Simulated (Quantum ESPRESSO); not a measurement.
Computed results, one entry a study.

## AlN (P6_3mc): modes at Γ and the response to a field

Symmetry: P6_3mc, No. 186, hexagonal system. Conventional cell: a = 3.080 Å, b = 3.080 Å, c = 4.929 Å, α = 90.00°, β = 90.00°, γ = 120.00°. Nearest to Al lie 4 N at 1.87 to 1.88 Å. Nearest to N lie 4 Al at 1.87 to 1.88 Å. Farther neighbours and most contacts between anions are not listed.

- method: DFT LDA, scalar-relativistic, plane waves, PseudoDojo norm-conserving pseudopotentials
- program: Quantum ESPRESSO 7.5
- settings of one run: cutoff 72 Ry, 9×9×4 k-mesh, fixed occupations, response threshold 1.00e-18, field response on, q point (0, 0, 0)
- notes: The database entry behind the starting cell differs from later determinations by our own check (inner coordinate u about 0.002 short). Left out of this account: PBE with PseudoDojo NC, since it is gradient-corrected and no frozen-mode check or second program bears its response out. What is said of the levels holds for those shown. These are harmonic frequencies at zero temperature: anharmonic shifts and linewidths and thermal expansion are left out. The relaxation ran at 72 Ry, under the 84 Ry recommended for these files; the stress of so short a basis can leave the cell about one per cent too small.
- space group after relaxation: P6_3mc
- volume per atom: 10.1 Å³
- gap on the k-mesh: 4.51 eV
- highest optical zone-centre mode (no LO-TO term): 737.8 cm⁻¹
- lowest optical zone-centre mode: 241.6 cm⁻¹
- highest mode moved by the LO-TO term: 922.6 cm⁻¹
- mean high-frequency dielectric constant: 4.42
- largest Born charge in size (third of the trace): 2.56 e
- mean static dielectric constant: 8.36
- imaginary optical modes at the zone centre (no q mesh in this session): none

At the LDA level the optical modes of AlN (P6_3mc) at the zone centre (no LO-TO term) run from 242 to 738 cm⁻¹. Along the directions run, the highest mode that the macroscopic field moves lies at 923 cm⁻¹.

Wall times in the study that this comes from, which may hold more runs than are used here (LDA, AlN, 4 atoms, cutoff 72 Ry), on shared hosts:

| program | run | k-mesh | hardware | runs | wall time |
| --- | --- | --- | --- | --- | --- |
| Quantum ESPRESSO's pw.x | SCF | 6×6×4 | 4 MPI ranks of Arm Neoverse V2 | 1 | 3.9 s |
| Quantum ESPRESSO's pw.x | cell relaxation | 9×9×4 | 4 MPI ranks of Arm Neoverse V2 | 2 | 21 to 33 s each |
| Quantum ESPRESSO's pw.x | SCF | 9×9×4 | 4 MPI ranks of Arm Neoverse V2 | 1 | 7.5 s |
| Quantum ESPRESSO's ph.x | phonons by linear response | 9×9×4 | 4 MPI ranks of Arm Neoverse V2 | 1 | 1.9 min |
| Quantum ESPRESSO's dynmat.x | zone-centre modes, IR and Raman | 9×9×4 | 1 thread of Arm Neoverse V2 | 4 | 0.47 s each |

Each time is that of one step. Some steps read the files of earlier runs, which need not all be listed here.

[Hosts, paths, dates, database ids (printed as entryN), source tags and the programs' standing remarks are cut or masked in the printed files.]
